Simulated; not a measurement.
**Zn3SbN3 (Cm): the dielectric response by several routes**

Wanted: ε∞ of Zn3SbN3 (Cm) from perturbation theory, a sum over states and the RPA step of G0W0, with cost.

Main program and level: unnamed code; linear response on PBE, plane waves, PAW.

Most raw output is cut from this account.

**1. The structure**

It takes space group Cm (No. 8, monoclinic). Conventional cell: a = 6.788 Å, b = 6.566 Å, c = 5.577 Å, α = 90.00°, β = 125.21°, γ = 90.00°. Nearest to Zn lie 3 N at 1.95 to 1.96 Å. Nearest to Zn lie 3 N at 1.97 to 2.00 Å. Nearest to Sb lie 3 N at 2.04 to 2.06 Å. N has 3 Zn at 1.96 to 2.00 Å and 1 Sb at 2.06 Å nearest. N has 3 Zn at 1.95 to 1.97 Å and 1 Sb at 2.04 Å nearest. Farther neighbours and most contacts between anions are not listed.

Structure file:

```cif
data_structure
_symmetry_space_group_name_H-M 'Cm'
_symmetry_Int_Tables_number 8
_cell_length_a 6.7878
_cell_length_b 6.5665
_cell_length_c 5.5766
_cell_angle_alpha 90.000
_cell_angle_beta 125.213
_cell_angle_gamma 90.000
_cell_volume 203.08
loop_
_atom_site_label
_atom_site_type_symbol
_atom_site_symmetry_multiplicity
_atom_site_Wyckoff_symbol
_atom_site_fract_x
_atom_site_fract_y
_atom_site_fract_z
_atom_site_occupancy
Zn1 Zn 2 a 0.85734 0.50000 0.88192 1
Zn2 Zn 4 b 0.96456 0.27942 0.48017 1
Sb1 Sb 2 a 0.43949 0.50000 0.99759 1
N1 N 4 b 0.82345 0.76551 0.70012 1
N2 N 2 a 0.80128 0.50000 0.18781 1
```

The cell and positions are those that the Materials Project relaxed with its own functionals (PBE, PBE+U or r2SCAN), kept fixed. Spin-orbit coupling is left out unless a step names it.

**2. Response to a homogeneous field**

The response to a uniform field gives ε∞, a yardstick for the screening that GW builds on its mesh.

This step: dielectric response by perturbation theory, PBE, plane waves, PAW; PAW set soft_1.

input.yaml

```yaml
crystal:
  lattice:
    - [3.3938895471, -3.283248115, 0.0]
    - [3.3938895471, 3.283248115, 0.0]
    - [-3.2155964401, 0.0, 4.5561292986]
  atoms:
    - { symbol: Zn, position: [0.64265811, 0.64265811, 0.11808447] }
    - { symbol: Zn, position: [0.75601403, 0.31486041, 0.51982585] }
    - { symbol: Zn, position: [0.31486041, 0.75601403, 0.51982585] }
    - { symbol: Sb, position: [0.06050886, 0.06050886, 0.00241463] }
    - { symbol: "N", position: [0.41103526, 0.94206134, 0.29988336] }
    - { symbol: "N", position: [0.94206134, 0.41103526, 0.29988336] }
    - { symbol: "N", position: [0.698722, 0.698722, 0.81219049] }
kpoints:
  mp_grid: { grid: [6, 6, 6] }
hamiltonian:
  xc: pbe
  pseudopotentials: { kind: paw, paw: { folder: soft_1 } }
scf:
  occupations: { method: fixed }
dielectric: {}
```

The run is started by

```console
$ dft run input.yaml --threads 2 --pin off --max-ram 92160MiB --backend cuda --events-out ev --progress --plain --runs-dir out --devices 1 --max-vram 13GiB
```

Elapsed: 88 s, on 1 × NVIDIA H100 80GB HBM3 (shared by 6 runs) with 2 threads of AMD EPYC 7R13 (Zen 3), shared host; peak memory 2.7 GiB; 2.5 min of CPU time.

Numbers from this step:

* stated error of ε∞: 0.027

One over ε∞ averages 0.13, well under the quarter of exact exchange in PBE0, which by this rule of thumb may open the gap too far.

High-frequency dielectric tensor:

```
 7.60  0.00 -0.46
 0.00  8.26  0.00
-0.46  0.00  8.12
```

Born effective charge (e), principal values of the symmetric part by kind of site:

```csv
atom,atoms with these values,low,middle,high,mean
Zn1,1,0.79,2.01,2.51,1.77
Zn2,2,1.50,2.15,2.33,1.99
Sb4,1,1.45,2.40,2.69,2.18
N5,2,-3.48,-2.42,-2.01,-2.64
N7,1,-3.01,-2.50,-2.48,-2.66
```

In full for Zn2:

```
 2.11  0.25 -0.01
 0.01  1.64  0.27
-0.09  0.27  2.23
```

**3. Independent-particle spectrum**

The independent-particle spectrum shows where the oscillator strength lies, before excitons and local fields.

This step: independent-particle optics on PBE, plane waves, PAW; PAW set soft_1.

Edit input.yaml of step 2 so:

```diff
@@ -20,2 +20,4 @@
   occupations: { method: fixed }
-dielectric: {}
+  n_extra_bands: 69
+output:
+  optics: { e_range: [0, 25], de: 0.1, sigma: 0.2 }
```

Run time: 61 s. Hardware: 1 × NVIDIA H100 80GB HBM3 (shared by 6 runs) with 2 threads; peak memory 2.7 GiB; 94 s of CPU time.

Numbers from this step:

```yaml
eps_infinity_without_local_fields_xx_yy_zz: 7.969, 8.681, 8.515
electrons_in_the_f_sum_xx_yy_zz: 37.63, 37.67, 37.65
bands_in_the_explicit_sum_the_static_value_is_completed_to_all_bands: 102
```

The sum gives ε∞ = 7.97, 8.68 and 8.52 without local fields.

Independent particles, no local fields, Gaussian width 0.2 eV. ε₂ against photon energy; read off at these points:

```csv
photon energy (eV),xx,yy,zz
1.0,6.6e-5,0,1.0e-4
2.0,2.10,2.35,2.54
3.0,5.20,9.53,7.28
3.2,6.37,10.5,10.2
3.4,8.22,9.81,11.8
4.0,8.72,8.02,7.51
5.0,6.12,7.33,7.47
6.0,5.73,4.69,5.52
7.0,4.80,5.07,4.77
8.0,4.32,3.92,4.56
9.0,4.01,3.95,4.41
10.0,3.71,3.56,2.84
11.0,2.84,3.29,2.79
12.0,2.48,2.52,2.75
13.0,2.22,1.91,1.89
14.0,1.37,1.19,1.36
15.0,0.996,1.02,0.999
16.0,0.716,0.813,0.801
17.0,0.681,0.659,0.651
18.0,0.579,0.580,0.558
19.0,0.452,0.450,0.448
20.0,0.445,0.462,0.429
21.0,0.440,0.445,0.392
22.0,0.384,0.373,0.361
23.0,0.352,0.343,0.353
24.0,0.371,0.363,0.371
25.0,0.343,0.355,0.390
```

Independent particles, no local fields, Gaussian width 0.2 eV. Table of loss function by photon energy; read off at these points:

```csv
photon energy (eV),xx,yy,zz
1.0,0,0,0
2.0,0.0177,0.0126,0.0187
3.0,0.0465,0.0516,0.0418
4.0,0.0905,0.0883,0.108
5.0,0.143,0.133,0.122
6.0,0.158,0.192,0.170
7.0,0.194,0.196,0.197
8.0,0.232,0.253,0.213
9.0,0.248,0.253,0.223
10.0,0.270,0.281,0.352
11.0,0.347,0.303,0.359
12.0,0.369,0.349,0.330
13.0,0.400,0.441,0.468
14.0,0.517,0.651,0.589
15.0,0.775,0.867,0.814
16.0,1.26,1.14,1.07
17.0,1.46,1.51,1.51
18.0,1.71,1.70,1.77
18.7,1.90,1.97,1.95
18.8,1.91,1.94,1.95
19.0,1.88,1.82,1.90
20.0,1.40,1.43,1.48
21.0,1.31,1.32,1.29
22.0,1.13,1.18,1.05
23.0,0.907,0.899,0.854
24.0,0.813,0.831,0.766
25.0,0.780,0.736,0.728
```

Independent particles, no local fields, Gaussian width 0.2 eV. Table of ε₁ by photon energy:

```csv
photon energy (eV),xx,yy,zz
0,7.89,8.60,8.44
1,8.46,9.24,9.12
2,10.7,13.4,11.4
3,9.21,9.68,11.0
4,4.51,5.15,3.65
5,2.29,1.18,2.33
6,1.85,1.57,1.42
7,1.29,0.462,1.21
8,-0.0954,0.374,0.760
9,0.332,-0.0648,-0.586
10,-0.0587,0.00145,-0.108
11,-0.347,-0.187,0.0554
12,-0.751,-0.928,-0.881
13,-0.788,-0.827,-0.683
14,-0.880,-0.640,-0.679
15,-0.542,-0.372,-0.479
16,-0.233,-0.226,-0.328
17,-0.0396,-0.0487,-0.0905
18,0.0582,0.0690,0.0554
19,0.191,0.211,0.189
20,0.346,0.332,0.326
21,0.377,0.373,0.387
22,0.439,0.420,0.464
23,0.514,0.513,0.537
24,0.565,0.552,0.589
25,0.568,0.597,0.619
```

**4. RPA screening from the G0W0 run**

G0W0 replaces the xc potential by the self-energy, built once from these orbitals. Only a window of levels is corrected, while the sums run over the empty bands that the input names. This step takes PAW set soft_1 files.

This step: G0W0 on PBE, plane waves, PAW; PAW set soft_1.

Edit input.yaml of step 3 so:

```diff
@@ -14,3 +14,3 @@
 kpoints:
-  mp_grid: { grid: [6, 6, 6] }
+  mp_grid: { grid: [4, 4, 4] }
 hamiltonian:
@@ -20,4 +20,7 @@
   occupations: { method: fixed }
-  n_extra_bands: 69
-output:
-  optics: { e_range: [0, 25], de: 0.1, sigma: 0.2 }
+gw:
+  n_empty_bands: 804
+  ecut_chi: 230.0
+  qp_bands: [v2, c2]
+  qp_kpoints: band_edges
+  screening: { model: contour_deformation }
```

The job ended after 2.4 min (1 × NVIDIA H100 80GB HBM3 (shared by 6 runs) with 2 threads; peak memory 4.5 GiB; 4.1 min of CPU time).

This step gave:

```yaml
bands_summed: 837
rpa_eps_infinity_on_this_mesh_eigenvalues: 7.162, 8.111, 8.150
plane_waves_in_the_screening_matrix: 787
g0w0_gap_on_the_mesh: 2.184 eV
k_of_the_valence_top: 0.25, -0.25, 0
k_of_the_conduction_bottom: 0, 0, 0.25
starting_gap_on_the_mesh: 1.432 eV
least_direct_g0w0_gap_on_the_computed_points: 2.378 eV
```

The gap on the mesh goes from 1.43 eV to 2.18 eV, a correction of +0.75 eV. Between the two edge states, bare exchange in place of the xc potential would open the gap by 7.02 eV, and correlation takes back 6.26 eV.

Mean over the mesh in bins of 0.25 1/Å. Table of static inverse dielectric function, diagonal by length of q+G:

length of q+G (Å⁻¹), static inverse dielectric function, diagonal and a bar from the least value:
```
     0.36      0.167 
     0.54      0.208 ##
     1.01      0.331 ######
     1.24      0.400 #########
     1.75      0.537 #############
     2.01      0.601 ################
     2.50      0.706 ####################
     2.76      0.750 #####################
     3.01      0.787 #######################
     3.49      0.843 #########################
     3.75      0.867 ##########################
     4.25      0.904 ###########################
     4.50      0.918 ###########################
     5.01      0.941 ############################
     5.25      0.950 #############################
     5.50      0.957 #############################
     6.00      0.969 #############################
     6.25      0.973 #############################
     6.75      0.981 ##############################
     7.01      0.984 ##############################
     7.50      0.988 ##############################
     7.70      0.990 ##############################
```

**5. The values together**

Times are wall times on 1 × NVIDIA H100 80GB HBM3 (shared by 6 runs) with 2 threads of AMD EPYC 7R13 (Zen 3), shared host, good to a factor of about two.

```csv
method,mesh,"ε∞, low",middle,high,mean,time
perturbation theory (local fields and xc kernel),6×6×6 (response on 216 points),7.34,8.26,8.39,7.99,88 s
sum over states (no local fields),6×6×6,7.97,8.52,8.68,8.39,61 s
"RPA with local fields, on the GW mesh",4×4×4,7.16,8.11,8.15,7.81,2.4 min
```

**6. Outcome**

| Item | Value |
| --- | --- |
| perturbation theory (local fields and xc kernel) | 7.34, 8.26, 8.39 |
| sum over states (no local fields) | 7.97, 8.52, 8.68 |
| RPA with local fields, on the GW mesh | 7.16, 8.11, 8.15 |

**Reading.** Mean Born effective charge: Zn1 1.77, Zn2 1.99, Sb4 2.18, N5 -2.64, N7 -2.66 e. The ε₂ (xx) has its highest peak at 3.9 eV. The loss function (xx) has its highest peak at 18.8 eV. The sum without local fields gives 8.39 in the mean against 7.99 by perturbation theory; local fields lower ε∞ and the xc kernel gives part of it back, though the sum also carries the error of its own mesh. The RPA values on the 4×4×4 mesh average 0.98 times those of perturbation theory (means 7.81 and 7.99). Without the xc kernel RPA should lie a little lower, and the mean does, by little. PBE usually puts the gap too low, which tends to raise ε∞. Ions are clamped, so the lattice part of the static constant is not in these numbers.

[Paths, hosts, dates, memory and timing lines, banners, echoed tables and standing remarks are left out of the program output.]

[Logs are printed without paths, hosts, clocks, repeated set-up lines and the standing remarks that a program may print on its own settings, such as how far it seeks lower states.]

[Runs of the session that timed out or met a known fault of the program may be left out.]

[Cells called generated may have been cut or substituted from an entry of the Crystallography Open Database or the Materials Project.]

[Hosts, paths, dates, database ids (printed as entryN), source tags and the programs' standing remarks are cut or masked in the printed files.]
